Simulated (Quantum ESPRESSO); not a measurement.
# Near-edge structure at the N K edge of WN2 (R-3m)

Aim: the near-edge shape at the N K edge of WN2 (R-3m), and what the core hole does to it.

Program: Quantum ESPRESSO 7.5. Level of theory: X-ray absorption near-edge structure, plane-wave PAW PBE, one-electron final states by a Lanczos continued fraction, without spin-orbit coupling. Results are calculated unless marked as measured.

### Step 1. Set-up

Symmetry: R-3m, No. 166, trigonal system. The conventional cell has a = 2.890 Å, b = 2.890 Å, c = 16.400 Å, α = 90.00°, β = 90.00°, γ = 120.00°. Nearest to W lie 6 W at 2.89 Å and 8 N at 2.90 to 3.06 Å. Nearest to N lie 3 N at 1.70 Å and 4 W at 2.90 to 3.06 Å. Farther neighbours and most contacts between anions are not listed.

### Step 2. The field without a hole

The ground state comes first: it tells whether the system has a gap, which decides how the excited electron is treated.

The PAW data sets are made with ld1.x, with reconstruction data.

Input file scf.in:

```
&control
   calculation='scf', prefix='x', pseudo_dir='../pp', outdir='tmp', tprnfor=.true.
/
&system
   ibrav=0, nat=3, ntyp=3, nbnd=16
   ecutwfc=50, ecutrho=530
   occupations='smearing', smearing='mv', degauss=0.015
/
&electrons
   conv_thr=3.0e-08, electron_maxstep=120
   mixing_beta=0.5
/
ATOMIC_SPECIES
W 1.0 W.pbe-spn-kjpaw.UPF
N3 1.0 N.pbe-n-kjpaw.UPF
N 1.0 N.pbe-n-kjpaw.UPF
CELL_PARAMETERS angstrom
  1.44500000 0.83427114 5.46666667
  -1.44500000 0.83427114 5.46666667
  0.00000000 -1.66854228 5.46666667
ATOMIC_POSITIONS crystal
W    0.00000000 0.00000000 0.00000000
N3   0.82300000 0.82300000 0.82300000
N    0.17700000 0.17700000 0.17700000
K_POINTS automatic
11 11 11 0 0 0
```

Command:

```console
OMP_NUM_THREADS=1 mpirun --oversubscribe --bind-to none -np 4 pw.x -nk 4 -in scf.in > scf.out
```

The log of the run:

```text
     [... banner and references ...]
using ibrav=0 with symmetry is DISCOURAGED, use correct ibrav instead

     G-vector sticks info
     --------------------

     Using Slab Decomposition

     bravais-lattice index     =            0
     lattice parameter (alat)  =      10.8010  a.u.
     unit-cell volume          =     266.8367 (a.u.)^3
     number of atoms/cell      =            3
     number of atomic types    =            3
     number of electrons       =        24.00
     number of Kohn-Sham states=           16
     kinetic-energy cutoff     =      50.0000  Ry
     charge density cutoff     =     530.0000  Ry
     scf convergence threshold =      3.0E-08
     mixing beta               =       0.5000
     number of iterations used =            8  plain     mixing
     Exchange-correlation= SLA  PW   PBX  PBC
                           (   1   4   3   4   0   0   0)

     celldm(1)=  10.800984  celldm(2)=   0.000000  celldm(3)=   0.000000
     celldm(4)=   0.000000  celldm(5)=   0.000000  celldm(6)=   0.000000

     crystal axes: (cart. coord. in units of alat)
               a(1) = (   0.252815   0.145963   0.956441 )
               a(2) = (  -0.252815   0.145963   0.956441 )
               a(3) = (   0.000000  -0.291926   0.956441 )

     reciprocal axes: (cart. coord. in units 2 pi/alat)
               b(1) = (  1.977728  1.141842  0.348514 )
               b(2) = ( -1.977728  1.141842  0.348514 )
               b(3) = ( -0.000000 -2.283684  0.348514 )

     ../pp/W.pbe-spn-kjpaw.UPF
     Pseudo is Projector augmented-wave + core cor, Zval = 14.0
     Shape of augmentation charge: PSQ
     Using radial grid of 1273 points,  6 beta functions with:
                l(1) =   0
                l(2) =   0
                l(3) =   1
                l(4) =   1
                l(5) =   2
[...]
Q(r) pseudized with 0 coefficients

     ../pp/N.pbe-n-kjpaw.UPF
     Pseudo is Projector augmented-wave + core cor, Zval =  5.0
     Shape of augmentation charge: PSQ
     Using radial grid of 1085 points,  4 beta functions with:
[...]
Q(r) pseudized with 0 coefficients

     ../pp/N.pbe-n-kjpaw.UPF
     Pseudo is Projector augmented-wave + core cor, Zval =  5.0
     Shape of augmentation charge: PSQ
     Using radial grid of 1085 points,  4 beta functions with:
[...]
l(2) =   0
                l(3) =   1
                l(4) =   1
     Q(r) pseudized with 0 coefficients

     atomic species   valence    mass     pseudopotential
     W                14.00     1.00000     W ( 1.00)
     N3                5.00     1.00000     N ( 1.00)
     N                 5.00     1.00000     N ( 1.00)

      6 Sym. Ops. (no inversion) found

   Cartesian axes

     site n.     atom                  positions (alat units)
         1        W      tau(   1) = (   0.0000000   0.0000000   0.0000000  )
         2        N3     tau(   2) = (  -0.0000000   0.0000000   2.3614526  )
         3        N      tau(   3) = (   0.0000000   0.0000000   0.5078701  )

     number of k points=   146  Marzari-Vanderbilt smearing, width (Ry)=  0.0150

     Number of k-points >= 100: set verbosity='high' to print them.

     Dense  grid:    54939 G-vectors     FFT dimensions: (  80,  80,  80)

     Smooth grid:    12749 G-vectors     FFT dimensions: (  50,  50,  50)

     Initial potential from superposition of free atoms

     starting charge      23.9994, renormalised to      24.0000
     Starting wfcs are   21 randomized atomic wfcs
     Checking if some PAW data can be deallocated...

     per-process dynamical memory:    84.0 Mb

     Self-consistent Calculation

     iteration #  1     ecut=    50.00 Ry     beta= 0.50
     Davidson diagonalization with overlap
     ethr =  1.00E-02,  avg # of iterations =  2.0

     Threshold (ethr) on eigenvalues was too large:
     Diagonalizing with lowered threshold

     Davidson diagonalization with overlap
     ethr =  6.00E-04,  avg # of iterations =  1.2

     total energy              =    -816.05587547 Ry
     estimated scf accuracy    <       0.14702035 Ry

     iteration #  2     ecut=    50.00 Ry     beta= 0.50
     Davidson diagonalization with overlap
     ethr =  6.13E-04,  avg # of iterations =  2.1

     total energy              =    -815.98602130 Ry
     estimated scf accuracy    <       0.63360686 Ry

     iteration #  3     ecut=    50.00 Ry     beta= 0.50
     Davidson diagonalization with overlap
     ethr =  6.13E-04,  avg # of iterations =  1.9

     total energy              =    -816.07375138 Ry
     estimated scf accuracy    <       0.17168160 Ry

     iteration #  4     ecut=    50.00 Ry     beta= 0.50
     Davidson diagonalization with overlap
     ethr =  6.13E-04,  avg # of iterations =  1.0

     total energy              =    -816.08216712 Ry
     estimated scf accuracy    <       0.00679462 Ry

     iteration #  5     ecut=    50.00 Ry     beta= 0.50
[...]
total energy              =    -816.08290501 Ry
     estimated scf accuracy    <       0.00027097 Ry

[...]
total energy              =    -816.08295102 Ry
[...]
total energy              =    -816.08295246 Ry
[...]
total energy              =    -816.08295274 Ry
[...]
iteration #  9     ecut=    50.00 Ry     beta= 0.50
     Davidson diagonalization with overlap
     ethr =  2.16E-09,  avg # of iterations =  2.0

     total energy              =    -816.08295282 Ry
     estimated scf accuracy    <       0.00000033 Ry

     iteration # 10     ecut=    50.00 Ry     beta= 0.50
     Davidson diagonalization with overlap
     ethr =  1.38E-09,  avg # of iterations =  1.0

     total energy              =    -816.08295283 Ry
     estimated scf accuracy    <       0.00000005 Ry

     iteration # 11     ecut=    50.00 Ry     beta= 0.50
     Davidson diagonalization with overlap
     ethr =  2.20E-10,  avg # of iterations =  1.7

     End of self-consistent calculation

     Number of k-points >= 100: set verbosity='high' to print the bands.

     the Fermi energy is    11.8083 ev

!    total energy              =    -816.08295284 Ry
     total all-electron energy =    -32504.296903 Ry
     estimated scf accuracy    <          2.3E-09 Ry
     smearing contrib. (-TS)   =       0.00015819 Ry
     internal energy E=F+TS    =    -816.08311103 Ry

     The total energy is F=E-TS. E is the sum of the following terms:
     one-electron contribution =     -34.40385815 Ry
     hartree contribution      =      29.38887289 Ry
     xc contribution           =     -50.63648535 Ry
     ewald contribution        =    -138.87454522 Ry
     one-center paw contrib.   =    -621.55709521 Ry

     convergence has been achieved in  11 iterations

     Forces acting on atoms (cartesian axes, Ry/au):

     atom    1 type  1   force =     0.00000000    0.00000000   -0.00003151
     atom    2 type  2   force =     0.00000000    0.00000000   -0.01401188
     atom    3 type  3   force =    -0.00000000    0.00000000    0.01404339

     Total force =     0.019838     Total SCF correction =     0.000041

     XML data file, charge density, pseudopotentials, collected wavefunctions

=------------------------------------------------------------------------------=
   JOB DONE.
=------------------------------------------------------------------------------=
```

Wall time 38 s (4 MPI ranks of Intel Xeon Platinum 8488C (Sapphire Rapids), shared host); peak memory 0.18 GiB; 2.5 min of CPU time.

Absorbing atoms carry a label of their own (element plus a letter or digit), as the spectrum program needs them as separate species.

The mesh shows no gap, so the system is treated as a metal and the core electron is put at the Fermi level (neutral cell).

### Step 3. Spectrum without a core hole, N atom 2

This cheap baseline ignores the attraction of the hole: it shows the absorber's empty states as they are in the ground state.

The absorber has 3 N at 1.70 Å (pyramidal, site symmetry 3m).

Input file xspectra.in:

```
&input_xspectra
   calculation='xanes_dipole', edge='K'
   prefix='x', outdir='tmp', xiabs=2, xe0=11.8083
   xonly_plot=.false., x_save_file='xanes.sav'
   xniter=3000, xcheck_conv=20, xerror=0.005
   xcoordcrys=.false., xepsilon(1)=1, xepsilon(2)=0, xepsilon(3)=0
/
&plot
   xnepoint=413, xemin=-10, xemax=45, terminator=.true., cut_occ_states=.true.
   xgamma=0.4
/
&pseudos
   filecore='../N.wfc'
/
&cut_occ
   cut_desmooth=0.1, cut_stepl=0.05, cut_stepu=0.05, cut_ierror=1e-5
/
12 12 12 0 0 0
```

Command:

```console
OMP_NUM_THREADS=1 mpirun --oversubscribe --bind-to none -np 4 xspectra.x -nk 4 -in xspectra.in > xspectra.out
```

The log of the run:

```text
     [... banner and references ...]
Reading input_file

     calculation: xanes_dipole

     xepsilon  [cartesian coordinates]:   1.000000   0.000000   0.000000

     xonly_plot: FALSE
        => complete calculation: Lanczos + spectrum plot

     filecore (core-wavefunction file): ../N.wfc

     main plot parameters:
        cut_occ_states: TRUE
        gamma_mode:  constant
        -> using xgamma [eV]:  0.40
        xemin [eV]: -10.00
        xemax [eV]:  45.00
        xnepoint:  413
        xe0 [eV]:  11.808300 (energy zero read in input file)

[...]
Results of STEP 1 successfully written in x_save_file
     x_save_file name:
     ->  xanes.sav
     x_save_file version:  2

     ... End STEP 1 ...

     ... Begin STEP 2 ...

     The spectrum is calculated using the following parameters:
        xe0 [eV]:   11.8083
        the occupied states are elimintate from the spectrum
        xemin [eV]: -10.00
        xemax [eV]:  45.00
        xnepoint:  413
        constant broadening parameter [eV]:    0.400
        Core level energy [eV]:  -409.9
         (from electron binding energy of neutral atoms in X-ray data booklet)

     Cross-section successfully written in xanes.dat

     ... End STEP 2 ...

                                END JOB XSpectra
```

Wall time 6.7 min (4 MPI ranks); peak memory 0.2 GiB.

The N K spectrum, N atom 2, no core hole (energy from the energy zero of the input (xe0, at the border of filled and empty states); intensity scaled to a mean of 1 over the first 20 eV; the points at xe0, where the cut of filled states can leave a spike, are interpolated; polarised curves are means over the symmetry-equivalent atoms):

| E (eV) | isotropic | ε ⊥ c | ε ∥ c |
| --- | --- | --- | --- |
| -2.0 | 0.10 | 0.09 | 0.13 |
| -1.0 | 0.21 | 0.17 | 0.30 |
| 0.0 | 0.97 | 0.69 | 1.52 |
| 1.0 | 1.76 | 1.06 | 3.15 |
| 2.0 | 1.71 | 1.33 | 2.47 |
| 3.0 | 2.15 | 2.62 | 1.20 |
| 4.0 | 2.57 | 3.40 | 0.90 |
| 5.0 | 2.62 | 3.57 | 0.72 |
| 6.0 | 2.59 | 3.63 | 0.52 |
| 7.0 | 0.81 | 1.00 | 0.41 |
| 8.0 | 0.54 | 0.56 | 0.49 |
| 9.0 | 0.41 | 0.37 | 0.48 |
| 10.0 | 0.31 | 0.28 | 0.37 |
| 11.0 | 0.28 | 0.28 | 0.27 |
| 12.0 | 0.34 | 0.40 | 0.21 |
| 13.0 | 0.62 | 0.79 | 0.30 |
| 14.0 | 0.63 | 0.74 | 0.42 |
| 15.0 | 0.44 | 0.46 | 0.39 |
| 16.0 | 0.29 | 0.24 | 0.37 |
| 17.0 | 0.36 | 0.19 | 0.70 |
| 18.0 | 0.33 | 0.18 | 0.64 |
| 19.0 | 0.48 | 0.30 | 0.85 |
| 20.0 | 0.48 | 0.32 | 0.82 |
| 21.0 | 0.34 | 0.25 | 0.52 |
| 22.0 | 0.40 | 0.22 | 0.75 |
| 23.0 | 0.42 | 0.33 | 0.61 |
| 24.0 | 0.33 | 0.26 | 0.47 |
| 25.0 | 0.30 | 0.20 | 0.49 |
| 26.0 | 0.32 | 0.22 | 0.51 |
| 27.0 | 0.31 | 0.28 | 0.38 |
| 28.0 | 0.38 | 0.38 | 0.39 |
| 29.0 | 0.45 | 0.48 | 0.41 |
| 30.0 | 0.47 | 0.51 | 0.40 |
| 31.0 | 0.42 | 0.45 | 0.35 |
| 32.0 | 0.46 | 0.50 | 0.37 |

Main maxima below 24 eV (height): 1.2 eV (1.77), 3.8 eV (2.60), 5.1 eV (2.65), 5.8 eV (2.78), 13.6 eV (0.67) and 19.5 eV (0.63). A K edge sees empty p states on the absorber.

### Step 4. Another broadening

The final state's lifetime shortens with energy, so measured features broaden above the edge; the saved Lanczos coefficients are redrawn with a width that grows.

Input file xspectra_plot.in:

```
&input_xspectra
   calculation='xanes_dipole', edge='K'
   prefix='x', outdir='tmp', xiabs=2, xe0=11.8083
   xonly_plot=.true., x_save_file='xanes.sav'
   xniter=3000, xcheck_conv=20, xerror=0.005
   xcoordcrys=.false., xepsilon(1)=1, xepsilon(2)=0, xepsilon(3)=0
/
&plot
   xnepoint=413, xemin=-10, xemax=45, terminator=.true., cut_occ_states=.true.
   gamma_mode='variable', gamma_energy(1)=4, gamma_energy(2)=25, gamma_value(1)=0.3, gamma_value(2)=2.5
/
&pseudos
   filecore='../N.wfc'
/
&cut_occ
   cut_desmooth=0.1, cut_stepl=0.05, cut_stepu=0.05, cut_ierror=1e-5
/
12 12 12 0 0 0
```

Command:

```console
OMP_NUM_THREADS=1 xspectra.x -in xspectra_plot.in > xspectra_plot.out
```

The log of the run:

```text
     [... banner and references ...]
Reading input_file
     -------------------------------------------------------------------------

     calculation: xanes_dipole

     xonly_plot: TRUE
        => only the spectrum plot

     main plot parameters:
        cut_occ_states: TRUE
        gamma_mode:  variable
        -> first, constant up to point ( 4.00, 0.30) [eV]
        -> then, linear up to point (25.00, 2.50) [eV]
        -> finally, constant up to xemax
        xemin [eV]: -10.00
        xemax [eV]:  45.00
        xnepoint:  413
[...]
xemin [eV]: -10.00
        xemax [eV]:  45.00
        xnepoint:  413
        energy-dependent broadening parameter:
         -> first, constant up to point ( 4.00, 0.30) [eV]
         -> then, linear up to point (25.00, 2.50) [eV]
         -> finally, constant up to xemax
        Core level energy [eV]:  -409.9
         (from electron binding energy of neutral atoms in X-ray data booklet)

     Cross-section successfully written in xanes.dat

     -------------------------------------------------------------------------
                                END JOB XSpectra
     -------------------------------------------------------------------------
[key lines of the parts left out:]
Fermi level [eV]:  12.1639
```

Wall time 34 s (1 MPI rank); peak memory 0.16 GiB.

With a Lorentzian half width 0.3 eV up to 4 eV, rising linearly to 2.5 eV at 25 eV, the maxima are 0.8 eV (1.77), 3.6 eV (2.69), 4.2 eV (2.60), 5.1 eV (2.55), 5.6 eV (2.55) and 13.5 eV (0.52).

### Step 5. Supercell without a hole, the energy reference

The photon energy needs a difference of total energies, so the cell and mesh of the coming hole run are first run without a hole.

Input file scf.in:

```
&control
   calculation='scf', prefix='x', pseudo_dir='../pp', outdir='tmp', tprnfor=.true.
/
&system
   ibrav=0, nat=12, ntyp=2, nbnd=59
   ecutwfc=50, ecutrho=530
   occupations='smearing', smearing='mv', degauss=0.015
/
&electrons
   conv_thr=1.2e-07, electron_maxstep=120
   mixing_beta=0.5
/
ATOMIC_SPECIES
W 1.0 W.pbe-spn-kjpaw.UPF
N 1.0 N.pbe-n-kjpaw.UPF
CELL_PARAMETERS angstrom
  5.78000000 0.00000000 0.00000000
  2.89000000 -5.00562683 0.00000000
  2.89000000 1.66854228 -5.46666667
ATOMIC_POSITIONS crystal
W    0.00000000 0.00000000 0.00000000
W    0.00000000 0.50000000 0.00000000
W    0.50000000 0.00000000 0.00000000
W    0.50000000 0.50000000 0.00000000
N    0.64600000 0.17700000 0.53100000
N    0.64600000 0.67700000 0.53100000
N    0.14600000 0.17700000 0.53100000
N    0.14600000 0.67700000 0.53100000
N    0.35400000 0.82300000 0.46900000
N    0.35400000 0.32300000 0.46900000
N    0.85400000 0.82300000 0.46900000
N    0.85400000 0.32300000 0.46900000
K_POINTS automatic
6 6 6 0 0 0
```

Command:

```console
OMP_NUM_THREADS=1 mpirun --oversubscribe --bind-to none -np 4 pw.x -nk 4 -in scf.in > scf.out
```

The log of the run:

```text
     [... banner and references ...]
[banner, memory and clock lines left out]
Found identity + (  0.0000 -0.5000  0.0000) symmetry
     This is a supercell, fractional translations are disabled
     using ibrav=0 with symmetry is DISCOURAGED, use correct ibrav instead

     G-vector sticks info

     bravais-lattice index     =            0
     lattice parameter (alat)  =      10.9226  a.u.
     unit-cell volume          =    1067.3467 (a.u.)^3
[...]
atom    1 type  1   force =     0.00000000    0.00000000    0.00000000
     atom    2 type  1   force =    -0.00000000   -0.00000000   -0.00000000
     atom    3 type  1   force =     0.00000000    0.00000000   -0.00000000
[...]
atom   11 type  2   force =    -0.00000000   -0.00000255    0.01978837
     atom   12 type  2   force =    -0.00000221    0.00000127    0.01978837

     Total force =     0.055969     Total SCF correction =     0.000382

     XML data file, charge density, pseudopotentials, collected wavefunctions
[key lines of the parts left out:]
!    total energy              =   -3264.32810675 Ry
the Fermi energy is    11.8326 ev
convergence has been achieved in  11 iterations
```

Wall time 79 s (4 MPI ranks); peak memory 0.39 GiB; 5.3 min of CPU time.

Reference energy: -1768973.905 eV with the cores included.

[end of part 1 of 4]

[Banner, clock and machine lines of the logs are left out without a mark of their own.]

[Logs are printed without paths, hosts, clocks, repeated set-up lines and the standing remarks that a program may print on its own settings, such as how far it seeks lower states.]

[Hosts, paths, dates, database ids (printed as entryN), source tags and the programs' standing remarks are cut or masked in the printed files.]

[Lists of maxima count a maximum above −3 eV only where it reaches 4 % of the highest in the window and stands out from its surroundings by 2 % of it (1.5 % where it reaches 55 %); shoulders and weaker maxima are passed over, and of the rest the first, up to two pre-edge ones and the few strongest are named.]
